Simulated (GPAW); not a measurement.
# MgH2O2: what the settings do to the optical spectrum

Aim: to see which settings the spectrum of MgH2O2 depends on, and what each costs.

Main program and level: GPAW 26.7.0; DFT, RPBE, plane-wave PAW (GPAW data sets), scalar-relativistic, RPA, optical limit.

This is a report of a sequence of runs, with most program output left out.

## (1) The structure

It takes space group C2/m (No. 12, monoclinic). The conventional cell has a = 5.452 Å, b = 3.148 Å, c = 4.779 Å, α = 90.00°, β = 90.00°, γ = 90.00°. Mg has 6 O at 2.10 Å nearest. Nearest to O lie 1 H at 0.96 Å and 3 Mg at 2.10 Å. H has 1 O at 0.96 Å nearest. Farther neighbours and most contacts between anions are not listed.

## (2) Ground state

The self-consistent density comes first; it also tells whether there is a gap, which decides the occupations and the need for a Drude term.

This step: DFT, RPBE, plane-wave PAW (GPAW data sets), scalar-relativistic, ground state (GPAW 26.7.0).

gs.py

```python
from ase import Atoms
from ase.dft.bandgap import bandgap
from gpaw import GPAW, PW, FermiDirac

atoms = Atoms(['Mg', 'O', 'O', 'H', 'H'],
              cell=[[2.726247971100, -1.574000000000, 0.000000000000],
                    [2.726247971100, 1.574000000000, 0.000000000000],
                    [0.000000000000, 0.000000000000, 4.779000000000]],
              scaled_positions=[[0.000000000000, 0.000000000000, 0.000000000000],
                                [0.666700000000, 0.666700000000, 0.218700000000],
                                [0.333300000000, 0.333300000000, 0.781300000000],
                                [0.638400000000, 0.638400000000, 0.416100000000],
                                [0.361600000000, 0.361600000000, 0.583900000000]],
              pbc=[True, True, True])
atoms.calc = GPAW(mode=PW(400), xc='RPBE', kpts={'size': (8, 8, 5), 'gamma': True},
                  occupations=FermiDirac(0.05), maxiter=150, txt='gs.txt')
print('energy (eV)', atoms.get_potential_energy())
print('Fermi level (eV)', atoms.calc.get_fermi_level())
print('valence electrons', atoms.calc.get_number_of_electrons())
print('gap (eV)', bandgap(atoms.calc, output=None)[0])
print('direct gap (eV)', bandgap(atoms.calc, direct=True, output=None)[0])
atoms.calc.write('gs.gpw')
```

Run with:

```
> OMP_NUM_THREADS=1 python gs.py
```

It took 18 s on 1 thread of Arm Neoverse V2, shared host; peak memory 0.18 GiB.

This step gave:

| Quantity | Value |
| --- | --- |
| energy | -22.33 eV |
| Fermi energy | 2.553 eV |
| gap on the k-mesh | 4.429 eV |
| direct gap on the mesh | 4.429 eV |
| electrons | 24 |

There is a gap, 4.43 eV on this mesh (points off the mesh can give less), so no carriers' term is needed.

## (3) Bands for the response

The response needs many more empty bands than the density does.

This step: DFT, RPBE, plane-wave PAW (GPAW data sets), scalar-relativistic, bands at fixed density (GPAW 26.7.0).

nscf.py

```python
from ase.dft.bandgap import bandgap
from gpaw import GPAW, FermiDirac

calc = GPAW('gs.gpw').fixed_density(kpts={'size': (10, 10, 6), 'gamma': True}, nbands=35, convergence={'bands': 29},
                                    occupations=FermiDirac(0.001), txt='nscf.txt')
print('gap (eV)', bandgap(calc, output=None)[0])
print('direct gap (eV)', bandgap(calc, direct=True, output=None)[0])
print('top band over the Fermi level (eV)', min(calc.get_eigenvalues(kpt=k)[28] for k in range(len(calc.get_ibz_k_points()))) - calc.get_fermi_level())
calc.write('full.gpw', mode='all')
```

Run with:

```
> OMP_NUM_THREADS=1 python nscf.py
```

It took 64 s on 1 thread; peak memory 0.26 GiB.

## (4) Dielectric function, RPA

Local fields let the induced charge screen the field inside the cell, which as a rule lowers ε, most along directions where the density is uneven.

This step: DFT, RPBE, plane-wave PAW (GPAW data sets), scalar-relativistic, RPA, optical limit (GPAW 26.7.0).

df.py

```python
from gpaw.response.df import DielectricFunction

df = DielectricFunction('full.gpw', frequencies={'type': 'nonlinear', 'domega0': 0.03, 'omega2': 8},
                        ecut=50,
                        eta=0.05,
                        nbands=29,
                        txt='df.txt')
for direction in ['x', 'y', 'z']:
    df.get_dielectric_function(xc='RPA', direction=direction, filename=f'df_{direction}.csv')
```

Run with:

```
> OMP_NUM_THREADS=1 python df.py
```

Elapsed: 9.5 s, on 1 thread; peak memory 0.26 GiB.

Numbers from this step:

| Item | Value |
| --- | --- |
| electronic dielectric constant ε∞, mean over x, y and z (by symmetry where fewer were run) | 2.425 |

The Im ε has structure finer than the step of the table below, so its rows give means over 0.5 eV, whole bins alone (the curve runs from 0 to 15.0 eV). Peaks (eV: height): E ∥ x 6.87: 1.86, 7.91: 1.81, 10.74: 2.14, 11.56: 1.81, 12.67: 2.73, 13.60: 2.68, 14.49: 2.01; E ∥ y 5.22: 1.63, 7.91: 1.64, 9.82: 1.76, 10.66: 2.16, 12.67: 2.77, 13.60: 2.09, 14.77: 1.82; E ∥ z 8.45: 1.83, 9.48: 2.21, 10.45: 2.69, 12.10: 2.89, 12.92: 3.45, 13.60: 3.49.

Sum at mesh points, not converged in k; values under the direct gap are tails of Lorentzian lines. Im ε against photon energy; means over each step:

| photon energy (eV) | E ∥ x | E ∥ y | E ∥ z |
| --- | --- | --- | --- |
| 0.5 | 8.2e-4 | 7.7e-4 | 4.7e-4 |
| 1.0 | 0.00169 | 0.00160 | 9.4e-4 |
| 1.5 | 0.00269 | 0.00254 | 0.00145 |
| 2.0 | 0.00392 | 0.00370 | 0.00201 |
| 2.5 | 0.00558 | 0.00526 | 0.00265 |
| 3.0 | 0.00811 | 0.00763 | 0.00342 |
| 3.5 | 0.0128 | 0.0120 | 0.00439 |
| 4.0 | 0.0296 | 0.0268 | 0.00594 |
| 4.5 | 0.211 | 0.198 | 0.0122 |
| 5.0 | 0.874 | 0.812 | 0.0359 |
| 5.5 | 0.788 | 0.804 | 0.0806 |
| 6.0 | 1.18 | 1.09 | 0.0974 |
| 6.5 | 0.863 | 0.847 | 0.163 |
| 7.0 | 1.35 | 1.23 | 0.316 |
| 7.5 | 0.880 | 0.769 | 0.405 |
| 8.0 | 1.38 | 1.09 | 0.536 |
| 8.5 | 1.09 | 0.931 | 1.27 |
| 9.0 | 1.22 | 1.06 | 1.27 |
| 9.5 | 1.08 | 1.18 | 1.79 |
| 10.0 | 1.47 | 1.36 | 1.89 |
| 10.5 | 1.30 | 1.46 | 2.44 |
| 11.0 | 1.46 | 1.35 | 1.96 |
| 11.5 | 1.61 | 1.63 | 2.05 |
| 12.0 | 1.83 | 2.20 | 2.62 |
| 12.5 | 2.45 | 2.63 | 2.39 |
| 13.0 | 2.00 | 1.95 | 3.12 |
| 13.5 | 2.29 | 1.83 | 3.20 |
| 14.0 | 1.82 | 1.60 | 2.59 |
| 14.5 | 1.95 | 1.63 | 1.25 |

## (5) Fewer bands

Transitions reach only as high as the empty bands summed, and the bands left out also lower the static response.

Edit df.py of step 4 so:

```diff
@@ -5,5 +5,5 @@
                         eta=0.05,
-                        nbands=29,
+                        nbands=17,
                         txt='df.txt')
-for direction in ['x', 'y', 'z']:
+for direction in ['x']:
     df.get_dielectric_function(xc='RPA', direction=direction, filename=f'df_{direction}.csv')
```

Run with:

```
> OMP_NUM_THREADS=1 python df.py
```

The job ended after 5.5 s (1 thread; peak memory 0.26 GiB).

Numbers from this step:

| Quantity | Value |
| --- | --- |
| electronic dielectric constant ε∞ along x | 2.188 |

The runs together. The Im ε by photon energy; read off at these points:

| photon energy (eV) | base run | fewer bands |
| --- | --- | --- |
| 0.00 | 0 | 0 |
| 0.50 | 8.2e-4 | 7.9e-4 |
| 1.00 | 0.00169 | 0.00163 |
| 1.50 | 0.00268 | 0.00260 |
| 2.00 | 0.00390 | 0.00380 |
| 2.50 | 0.00555 | 0.00540 |
| 3.00 | 0.00803 | 0.00784 |
| 3.50 | 0.0126 | 0.0123 |
| 4.00 | 0.0257 | 0.0252 |
| 4.50 | 0.233 | 0.229 |
| 5.00 | 0.396 | 0.390 |
| 5.50 | 0.750 | 0.736 |
| 6.00 | 1.08 | 1.07 |
| 6.50 | 0.736 | 0.729 |
| 6.87 | 1.83 | 1.81 |
| 7.00 | 1.38 | 1.37 |
| 7.50 | 0.933 | 0.929 |
| 7.91 | 1.80 | 1.79 |
| 8.00 | 1.44 | 1.43 |
| 8.50 | 1.11 | 1.11 |
| 9.00 | 1.42 | - |
| 9.50 | 1.11 | - |
| 10.00 | 1.55 | - |
| 10.50 | 0.968 | - |
| 10.74 | 2.14 | - |
| 11.00 | 1.31 | - |
| 11.50 | 1.72 | - |
| 12.00 | 1.92 | - |
| 12.50 | 2.35 | - |
| 12.67 | 2.72 | - |
| 13.00 | 1.95 | - |
| 13.50 | 2.41 | - |
| 13.60 | 2.68 | - |
| 14.00 | 1.71 | - |
| 14.50 | 2.00 | - |

ε∞ along x goes from 2.45 to 2.19, at about the same cost with the bands' step included (this step alone took 5.5 s, against 9.5 s). The two runs hold different numbers of directions, so their times don't compare closely.

## (6) Bootstrap kernel with scissors of 0.5 eV

The bootstrap kernel takes its long-range strength from the dielectric function itself, with no typed parameter.

This step: DFT, RPBE, plane-wave PAW (GPAW data sets), scalar-relativistic, linear-response TDDFT with the bootstrap kernel, optical limit (GPAW 26.7.0).

df.py

```python
from gpaw.response.df import DielectricFunction

df = DielectricFunction('full.gpw', frequencies={'type': 'nonlinear', 'domega0': 0.03, 'omega2': 8},
                        ecut=50,
                        eta=0.05,
                        nbands=29,
                        eshift=0.5,
                        txt='df.txt')
for direction in ['x']:
    df.get_dielectric_function(xc='Bootstrap', direction=direction, filename=f'df_{direction}.csv')
```

Run with:

```
> OMP_NUM_THREADS=1 python df.py
```

Elapsed: 9.4 s, on 1 thread; peak memory 0.26 GiB.

Numbers from this step:

| Quantity | Value |
| --- | --- |
| electronic dielectric constant ε∞ along x | 3.043 |

The Im ε has structure finer than the step of the table below, so its rows give means over 0.5 eV, whole bins alone (the curve runs from 0 to 15.0 eV). Peaks (eV: height): base run 6.87: 1.86, 7.91: 1.81, 10.74: 2.14, 11.56: 1.81, 12.67: 2.73, 13.60: 2.68, 14.49: 2.01; bootstrap kernel with scissors of 0.5 eV 5.32: 4.89, 5.66: 5.19, 6.33: 3.97, 7.21: 3.89, 8.33: 3.67, 10.31: 3.33, 11.18: 3.89.

The runs together. Im ε against photon energy; means over each step:

| photon energy (eV) | base run | bootstrap kernel with scissors of 0.5 eV |
| --- | --- | --- |
| 0.5 | 8.2e-4 | 0.00142 |
| 1.0 | 0.00169 | 0.00295 |
| 1.5 | 0.00269 | 0.00468 |
| 2.0 | 0.00392 | 0.00681 |
| 2.5 | 0.00558 | 0.00963 |
| 3.0 | 0.00811 | 0.0137 |
| 3.5 | 0.0128 | 0.0205 |
| 4.0 | 0.0296 | 0.0344 |
| 4.5 | 0.211 | 0.0923 |
| 5.0 | 0.874 | 0.842 |
| 5.5 | 0.788 | 2.95 |
| 6.0 | 1.18 | 2.05 |
| 6.5 | 0.863 | 2.68 |
| 7.0 | 1.35 | 2.39 |
| 7.5 | 0.880 | 2.32 |
| 8.0 | 1.38 | 1.86 |
| 8.5 | 1.09 | 2.45 |
| 9.0 | 1.22 | 2.20 |
| 9.5 | 1.08 | 2.01 |
| 10.0 | 1.47 | 2.21 |
| 10.5 | 1.30 | 2.41 |
| 11.0 | 1.46 | 2.61 |
| 11.5 | 1.61 | 2.16 |
| 12.0 | 1.83 | 2.82 |
| 12.5 | 2.45 | 3.04 |
| 13.0 | 2.00 | 2.85 |
| 13.5 | 2.29 | 2.03 |
| 14.0 | 1.82 | 2.11 |
| 14.5 | 1.95 | 1.65 |

ε∞ along x goes from 2.45 to 3.04, at about the same cost with the bands' step included (this step alone took 9.4 s, against 9.5 s). Kernel and scissors change together here, so their effects are mixed. The two runs hold different numbers of directions, so their times don't compare closely.

## (7) A changed input

In this try the input is made faulty on purpose, to show what that does.

This step: DFT, RPBE, plane-wave PAW (GPAW data sets), scalar-relativistic, RPA, optical limit (GPAW 26.7.0).

df.py

```python
from gpaw.response.df import DielectricFunction

df = DielectricFunction('full.gpw', frequencies={'type': 'nonlinear', 'domega0': 0.03, 'omega2': 8},
                        ecut=50,
                        eta=0.05,
                        nbands=13,
                        txt='df.txt')
for direction in ['x']:
    df.get_dielectric_function(xc='RPA', direction=direction, filename=f'df_{direction}.csv')
```

Run with:

```
> OMP_NUM_THREADS=1 python df.py
```

Wall time 4 s (1 thread); peak memory 0.26 GiB.

The run finished. A setting was moved off its sound value on purpose, so it serves as a test and not as the result.

The fault put into the input: too few bands in the response.

The cure is to go back to the base run's input.

ε∞ along x goes from 2.45 to 1.51, at about the same cost with the bands' step included (this step alone took 4 s, against 9.5 s).

The Im ε has structure finer than the step of the table below, so its rows give means over 0.5 eV, whole bins alone (the curve runs from 0 to 15.0 eV). Peaks (eV: height): sound run 6.87: 1.86, 7.91: 1.81, 10.74: 2.14, 11.56: 1.81, 12.67: 2.73, 13.60: 2.68, 14.49: 2.01; this run 4.89: 1.23, 5.22: 1.66, 5.87: 1.55, 6.12: 1.38, 6.87: 1.79, 7.91: 1.76, 8.64: 1.41.

The runs together. Table of Im ε by photon energy; means over each step:

| photon energy (eV) | sound run | this run |
| --- | --- | --- |
| 0.5 | 8.2e-4 | 5.7e-4 |
| 1.0 | 0.00169 | 0.00119 |
| 1.5 | 0.00269 | 0.00192 |
| 2.0 | 0.00392 | 0.00286 |
| 2.5 | 0.00558 | 0.00420 |
| 3.0 | 0.00811 | 0.00634 |
| 3.5 | 0.0128 | 0.0106 |
| 4.0 | 0.0296 | 0.0264 |
| 4.5 | 0.211 | 0.201 |
| 5.0 | 0.874 | 0.838 |
| 5.5 | 0.788 | 0.754 |
| 6.0 | 1.18 | 1.14 |
| 6.5 | 0.863 | 0.830 |
| 7.0 | 1.35 | 1.30 |
| 7.5 | 0.880 | 0.852 |
| 8.0 | 1.38 | 1.34 |
| 8.5 | 1.09 | 0.998 |
| 9.0 | 1.22 | 0.779 |
| 9.5 | 1.08 | 0.418 |
| 10.0 | 1.47 | 0.236 |
| 10.5 | 1.30 | 0.170 |
| 11.0 | 1.46 | 0.132 |
| 11.5 | 1.61 | 0.0950 |
| 12.0 | 1.83 | 0.123 |
| 12.5 | 2.45 | 0.155 |
| 13.0 | 2.00 | 0.264 |
| 13.5 | 2.29 | 0.354 |
| 14.0 | 1.82 | 0.524 |
| 14.5 | 1.95 | 0.283 |

## (8) Long-range kernel, α = 0.5 with scissors of 0.5 eV

A model kernel that shifts strength to the edge, as excitons do.

This step: DFT, RPBE, plane-wave PAW (GPAW data sets), scalar-relativistic, linear-response TDDFT with the long-range kernel, α = 0.5, optical limit (GPAW 26.7.0).

df.py

```python
from gpaw.response.df import DielectricFunction

df = DielectricFunction('full.gpw', frequencies={'type': 'nonlinear', 'domega0': 0.03, 'omega2': 8},
                        ecut=50,
                        eta=0.05,
                        nbands=29,
                        eshift=0.5,
                        txt='df.txt')
for direction in ['x']:
    df.get_dielectric_function(xc='LR0.5', direction=direction, filename=f'df_{direction}.csv')
```

Run with:

```
> OMP_NUM_THREADS=1 python df.py
```

Elapsed: 9.3 s, on 1 thread; peak memory 0.26 GiB.

Read-outs, printed or worked out from the files:

| Property | Result |
| --- | --- |
| electronic dielectric constant ε∞ along x | 2.475 |

The Im ε has structure finer than the step of the table below, so its rows give means over 0.5 eV, whole bins alone (the curve runs from 0 to 15.0 eV). Peaks (eV: height): base run 6.87: 1.86, 7.91: 1.81, 10.74: 2.14, 11.56: 1.81, 12.67: 2.73, 13.60: 2.68, 14.49: 2.01; long-range kernel, α = 0.5 with scissors of 0.5 eV 5.71: 2.03, 7.38: 2.14, 8.39: 2.04, 11.25: 2.39, 12.02: 2.07, 13.17: 2.88, 14.04: 2.62.

The runs together. The Im ε by photon energy; means over each step:

| photon energy (eV) | base run | long-range kernel, α = 0.5 with scissors of 0.5 eV |
| --- | --- | --- |
| 0.5 | 8.2e-4 | 7.5e-4 |
| 1.0 | 0.00169 | 0.00155 |
| 1.5 | 0.00269 | 0.00243 |
| 2.0 | 0.00392 | 0.00349 |
| 2.5 | 0.00558 | 0.00483 |
| 3.0 | 0.00811 | 0.00669 |
| 3.5 | 0.0128 | 0.00957 |
| 4.0 | 0.0296 | 0.0151 |
| 4.5 | 0.211 | 0.0351 |
| 5.0 | 0.874 | 0.259 |
| 5.5 | 0.788 | 1.04 |
| 6.0 | 1.18 | 0.916 |
| 6.5 | 0.863 | 1.35 |
| 7.0 | 1.35 | 1.01 |
| 7.5 | 0.880 | 1.50 |
| 8.0 | 1.38 | 0.997 |
| 8.5 | 1.09 | 1.54 |
| 9.0 | 1.22 | 1.24 |
| 9.5 | 1.08 | 1.34 |
| 10.0 | 1.47 | 1.22 |
| 10.5 | 1.30 | 1.62 |
| 11.0 | 1.46 | 1.48 |
| 11.5 | 1.61 | 1.59 |
| 12.0 | 1.83 | 1.80 |
| 12.5 | 2.45 | 2.07 |
| 13.0 | 2.00 | 2.65 |
| 13.5 | 2.29 | 2.08 |
| 14.0 | 1.82 | 2.35 |
| 14.5 | 1.95 | 1.84 |

ε∞ along x goes from 2.45 to 2.47, at about the same cost with the bands' step included (this step alone took 9.3 s, against 9.5 s). Kernel and scissors change together here, so their effects are mixed. The two runs hold different numbers of directions, so their times don't compare closely.

## (9) Runs side by side

Missteps, static runs and runs along another axis are left out of this table.

Times include the step that made the bands; memory is that of the last step alone.

Times are for 1 thread of Arm Neoverse V2, shared host. The runs compared:

| no. | run | electronic dielectric constant ε∞ along x | time | memory (GiB) |
| --- | --- | --- | --- | --- |
| 1 | dielectric function, RPA | 2.454 | 73 s | 0.26 |
| 2 | fewer bands | 2.188 | 69 s | 0.26 |
| 3 | bootstrap kernel with scissors of 0.5 eV | 3.043 | 73 s | 0.26 |
| 4 | long-range kernel, α = 0.5 with scissors of 0.5 eV | 2.475 | 73 s | 0.26 |

## (10) Results

- electronic dielectric constant ε∞, mean over x, y and z (by symmetry where fewer were run) (RPA): 2.42

**Reading.** ε∞, missteps apart, moves most in “bootstrap kernel with scissors of 0.5 eV, E ∥ x” (+24 %) and “fewer bands, E ∥ x” (-11 %). It changes by under 1 % in “long-range kernel, α = 0.5 with scissors of 0.5 eV, E ∥ x”. On the mesh the gap is 4.43 eV and the least direct gap 4.43 eV. Across the runs of step 9 the electronic dielectric constant ε∞ along x runs from 2.19 (fewer bands) to 3.04 (bootstrap kernel with scissors of 0.5 eV). In the base spectrum excitons and phonon-assisted transitions are missing; RPBE gaps are as a rule too small, which pulls the onset down and ε∞ up. Long-range and bootstrap kernels model the attraction of electron and hole only roughly. In this version of GPAW the matrix elements of the optical limit are incomplete, which can lower ε − 1 by up to a tenth where first-row anions or d states rule, and shift it by more in d metals. In the base run the sum runs over mesh points 0.23 Å⁻¹ apart with no interpolation, so peaks are partly noise of the mesh and static values carry its error.

[Machine, clock and banner lines and Python warnings are left out of the logs.]

[Logs are printed without paths, hosts, clocks, repeated set-up lines and the standing remarks that a program may print on its own settings, such as how far it seeks lower states.]

[Hosts, paths, dates, database ids (printed as entryN), source tags and the programs' standing remarks are cut or masked in the printed files.]
